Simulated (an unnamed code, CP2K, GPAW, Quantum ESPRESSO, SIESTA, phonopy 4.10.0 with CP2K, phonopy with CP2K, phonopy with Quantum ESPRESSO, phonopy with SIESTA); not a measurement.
# GaN (P6_3mc): zone-centre modes from displaced atoms, part 3 of 3

Wanted: relaxed cell and Γ modes of GaN (P6_3mc), from more than one program.

Quantum ESPRESSO 7.5; DFT PBE, scalar-relativistic, plane waves, JTH PAW pseudopotentials (first level; the others are named where they enter).

So far, highest optical zone-centre mode (no LO-TO term) (cm⁻¹): step 5 (force constants by phonopy, Quantum ESPRESSO PBE (own cell)) 656; step 9 (from forces to phonons, CP2K PBE DZVP-MOLOPT-SR-GTH) 668; step 13 (from forces to phonons, SIESTA PBE DZP) 659.

The database entry behind the starting cell differs from later determinations by our own check (about 0.3 % short, ideal inner coordinate), so it need not match the best structure at ambient conditions.

### Step 16. Displaced cells, CP2K GFN1-xTB

Level of this step: GFN1-xTB tight binding, periodic (CP2K).

Input file forces.py:

```python
import os
import numpy as np
from ase.io import read, write
from ase.calculators.cp2k import CP2K
from glob import glob

INP = '''&FORCE_EVAL
 &DFT
  &QS
   METHOD xTB
   EPS_DEFAULT 1E-12
   &XTB
    GFN_TYPE 1
    DO_EWALD T
    CHECK_ATOMIC_CHARGES F
   &END
  &END
  &POISSON
   &EWALD
    EWALD_TYPE SPME
    ALPHA 1.0
    GMAX 75
   &END
  &END
  &KPOINTS
   SCHEME MONKHORST-PACK 9 9 4
   GAMMA_CENTERED T
  &END
  &SCF
   EPS_SCF 1E-6
   SCF_GUESS ATOMIC
   ADDED_MOS 8
   &DIAGONALIZATION
   &END
   &MIXING
    METHOD BROYDEN_MIXING
    ALPHA 0.2
    NBUFFER 10
   &END
   &SMEAR
    METHOD FERMI_DIRAC
    ELECTRONIC_TEMPERATURE 300
   &END
  &END
 &END
&END'''

def calculator(label):
    return CP2K(command='mpirun -n 4 cp2k.psmp -s', label=label, xc=None, basis_set=None, basis_set_file=None, potential_file=None,
                pseudo_potential=None, cutoff=None, max_scf=200, poisson_solver=None, stress_tensor=False, print_level='MEDIUM', inp=INP)

forces = []
for name in sorted(glob('POSCAR-*')):
    atoms = read(name, format='vasp')
    atoms.calc = calculator(name.replace('POSCAR', 'disp'))
    forces.append(atoms.get_forces())
    print(name, 'energy', round(atoms.get_potential_energy(), 6), 'eV  largest force', round(float(abs(forces[-1]).max()), 5), 'eV/A', flush=True)
    atoms.calc.close()
np.save('forces.npy', np.array(forces))
```

Input file POSCAR:

```
Ga N 
 1.0000000000000000
     3.2181482032659745    0.0000000000000000    0.0000000000000000
    -1.6090741016329873    2.7869980971715820    0.0000000000000000
     0.0000000000000000    0.0000000000000000    5.2428246999999990
 Ga  N  
   2   2
Direct
  0.3333333333333333  0.6666666666666666  0.0013101000000000
  0.6666666666666665  0.3333333333333333  0.5013101000000000
  0.3333333333333333  0.6666666666666666  0.3736899000000000
  0.6666666666666665  0.3333333333333333  0.8736899000000000
```

Input file displace.py:

```python
import phonopy
from phonopy.interface.calculator import read_crystal_structure, write_supercells_with_displacements

cell, info = read_crystal_structure('POSCAR', interface_mode='vasp')
ph = phonopy.Phonopy(cell, supercell_matrix=[1, 1, 1], primitive_matrix='P')
ph.generate_displacements(distance=0.03)
write_supercells_with_displacements('vasp', ph.supercell, ph.supercells_with_displacements)
ph.save('phonopy_disp.yaml')
print(len(ph.supercells_with_displacements), 'displaced supercells of', len(ph.supercell), 'atoms')
```

On the command line:

```console
$ python displace.py
$ python forces.py
```

Output:

```text
POSCAR-001 energy -240.979939 eV  largest force 0.41687 eV/A
POSCAR-002 energy -240.98013 eV  largest force 0.38183 eV/A
POSCAR-003 energy -240.981046 eV  largest force 0.31298 eV/A
POSCAR-004 energy -240.980861 eV  largest force 0.34589 eV/A
```

Numbers from this step:

| Quantity | Value |
| --- | --- |
| net force left over, by displaced cell | 0, 0, 0, 0 eV/Å |

The largest force components lie between 0.31 and 0.42 eV/Å.

### Step 17. From forces to phonons, CP2K GFN1-xTB

Input file phonons.py:

```python
import numpy as np
import phonopy

ph = phonopy.load('phonopy_disp.yaml', produce_fc=False, is_nac=False)
f = np.load('forces.npy')
ph.forces = f - f.mean(axis=1, keepdims=True)
ph.produce_force_constants()
ph.symmetrize_force_constants()
ph.run_qpoints([[0, 0, 0]])
print('THz', np.round(ph.qpoints.frequencies[0], 3))
ph.set_irreps([0, 0, 0], degeneracy_tolerance=0.05)
ph.show_irreps()
```

On the command line:

```console
$ python phonons.py
```

Output:

```text
THz [-0.    -0.     0.     0.501  0.501  7.79  14.41  14.41  14.754 14.754
 15.414 16.152]

-------------------------------
  Irreducible representations
-------------------------------
q-point: [0. 0. 0.]
Point group: 6mm
Point group at q-point: 6mm

Original rotation matrices:

     1         2         3         4         5         6
 --------  --------  --------  --------  --------  --------
  1  0  0   1 -1  0   0 -1  0  -1  0  0  -1  1  0   0  1  0
  0  1  0   1  0  0   1 -1  0   0 -1  0  -1  0  0  -1  1  0
  0  0  1   0  0  1   0  0  1   0  0  1   0  0  1   0  0  1

     7         8         9        10        11        12
 --------  --------  --------  --------  --------  --------
[...]
Transformation matrix:

 1.000 -0.000  0.000
 0.000  1.000  0.000
 0.000  0.000  1.000

Rotation matrices after transformation matrix:

     E        C6        C3        C2        C3        C6
 --------  --------  --------  --------  --------  --------
[...]
sgd       sgv       sgd       sgv       sgd       sgv
 --------  --------  --------  --------  --------  --------
[...]
1  0  0   1 -1  0   0 -1  0  -1  0  0  -1  1  0   0  1  0
  0  0  1   0  0  1   0  0  1   0  0  1   0  0  1   0  0  1

Character table:

  1 (  -0.000): Not found. Try adjusting tolerance value in IRREPS.
    ( 3,   0.0) ( 2,   0.0) ( 0,   0.0) ( 1, 180.0) ( 0,   0.0) ( 2,   0.0)
    ( 1,   0.0) ( 1,   0.0) ( 1,   0.0) ( 1,   0.0) ( 1,   0.0) ( 1,   0.0)

  4 (   0.501): E2
    ( 2,   0.0) ( 1, 180.0) ( 1, 180.0) ( 2,   0.0) ( 1, 180.0) ( 1, 180.0)
[...]
6 (   7.790): B1
[...]
7 (  14.410): E2
[...]
9 (  14.754): E1
[...]
11 (  15.414): A1
[...]
12 (  16.152): B1
    ( 1,   0.0) ( 1, 180.0) ( 1,   0.0) ( 1, 180.0) ( 1,   0.0) ( 1, 180.0)
    ( 1, 180.0) ( 1,   0.0) ( 1, 180.0) ( 1,   0.0) ( 1, 180.0) ( 1,   0.0)
```

Numbers from this step:

```yaml
highest_optical_zone_centre_mode_no_lo_to_term: 538.8 cm⁻¹
lowest_optical_zone_centre_mode: 16.7 cm⁻¹
```

No LO-TO term; unit eigenvectors of the mass-weighted matrix. The modes at Γ (shares of kinetic energy by element, %):

```tsv
mode	frequency (cm⁻¹)	Ga %	N %
1	0.0	83	17
2	0.0	83	17
3	0.0	83	17
4	16.7	83	17
5	16.7	83	17
6	259.9	95	5
7	480.7	17	83
8	480.7	17	83
9	492.1	17	83
10	492.1	17	83
11	514.1	17	83
12	538.8	5	95
```

Displacements in mode 4 (16.7 cm⁻¹), the largest set to 1:
```
Ga1 -0.07 -0.98  0.00
Ga2  0.07  0.98  0.00
N3   0.07  1.00  0.00
N4  -0.07 -1.00  0.00
```

Displacements in mode 9 (492.1 cm⁻¹), the largest set to 1:
```
Ga1  0.00 -0.20  0.00
Ga2  0.00 -0.20  0.00
N3   0.00  1.00  0.00
N4   0.00  1.00  0.00
```

The highest optical mode goes from 656 cm⁻¹ in the first level to 539 cm⁻¹ in the same cell, which was relaxed with PBE and not with GFN1-xTB.

### Step 18. Side by side: Quantum ESPRESSO PBE JTH PAW 50 (own cell) and CP2K GFN1-xTB

Modes are paired by rank here, not by symmetry.

Numbers from this step:

* root-mean-square difference: 74.49 cm⁻¹
* largest difference: 118.1 cm⁻¹

Mode numbers are those of the first run; the acoustic modes at Γ are left out. Frequencies side by side, by row:

```tsv
q (reciprocal lattice)	mode	Quantum ESPRESSO PBE JTH PAW 50 (own cell) (cm⁻¹)	CP2K GFN1-xTB (cm⁻¹)
0 0 0	4	134.8	16.7
0 0 0	5	134.8	16.7
0 0 0	6	318.9	259.9
0 0 0	7	499.8	480.7
0 0 0	8	522.7	480.7
0 0 0	9	522.7	492.1
0 0 0	10	530.6	492.1
0 0 0	11	530.6	514.1
0 0 0	12	655.9	538.8
```

The largest difference on the solved modes is 118.1 cm⁻¹, 18 % of the first level's highest frequency, between 135 and 17 cm⁻¹ as paired by rank.

### Step 19. The ladder

Results are set side by side.

Optical modes at the zone centre, no LO-TO term. Levels:

```tsv
level	volume (Å³/atom)	highest (cm⁻¹)	median (cm⁻¹)	lowest optical (cm⁻¹)	imaginary modes
Quantum ESPRESSO PBE JTH PAW 50 (own cell)	11.76	655.9	522.7	134.8	0
CP2K PBE DZVP-MOLOPT-SR-GTH 1200	11.76	668	534.1	131.8	0
SIESTA PBE DZP	11.76	658.7	543.5	139.6	0
CP2K GFN1-xTB	11.76	538.8	480.7	16.7	0
```

The highest mode spans 538.8 to 668.0 cm⁻¹ over the rows.

### Step 20. Results

| Item | Value |
| --- | --- |
| space group after relaxation | P6_3mc |
| highest and lowest optical mode, Quantum ESPRESSO PBE JTH PAW 50 (own cell) | 656 and 135 cm⁻¹ |
| highest and lowest optical mode, CP2K PBE DZVP-MOLOPT-SR-GTH 1200 | 668 and 132 cm⁻¹ |
| highest and lowest optical mode, SIESTA PBE DZP | 659 and 140 cm⁻¹ |
| highest and lowest optical mode, CP2K GFN1-xTB | 539 and 17 cm⁻¹ |
| highest optical zone-centre mode (no LO-TO term) (first level) | 655.9 cm⁻¹ |

What this shows: With Quantum ESPRESSO PBE the optical modes of GaN at the zone centre run from 135 to 656 cm⁻¹, so it is stable at Γ. Without the LO-TO term the highest polar mode is the transverse one. In the first level's cell, CP2K PBE DZVP-MOLOPT-SR-GTH 1200 misses Quantum ESPRESSO PBE JTH PAW 50 by 1.6 %, and CP2K GFN1-xTB, the farthest, misses it by 11 % of its highest frequency (root mean square). Of the further levels CP2K PBE DZVP-MOLOPT-SR-GTH 1200 and SIESTA PBE DZP stand closest, 1.6 % apart by the same measure. Where modes are paired by rank, a crossing of modes can hide larger changes than these shares show. No phonons were obtained from GPAW PBE dzp. No row of the table has an imaginary mode at the zone centre; other wavevectors were not solved. No LO-TO term was added to the displaced-cell results, so polar modes near Γ lack their splitting. Fitted and semiempirical models are trusted only near the systems that they were fitted to. These are harmonic frequencies at zero temperature: anharmonic shifts and linewidths and thermal expansion are left out.

[Host names and launcher messages were left out of these logs when they were recorded.]

[Logs are printed without paths, hosts, clocks, repeated set-up lines and the standing remarks that a program may print on its own settings, such as how far it seeks lower states.]

[Hosts, paths, dates, database ids (printed as entryN), source tags and the programs' standing remarks are cut or masked in the printed files.]
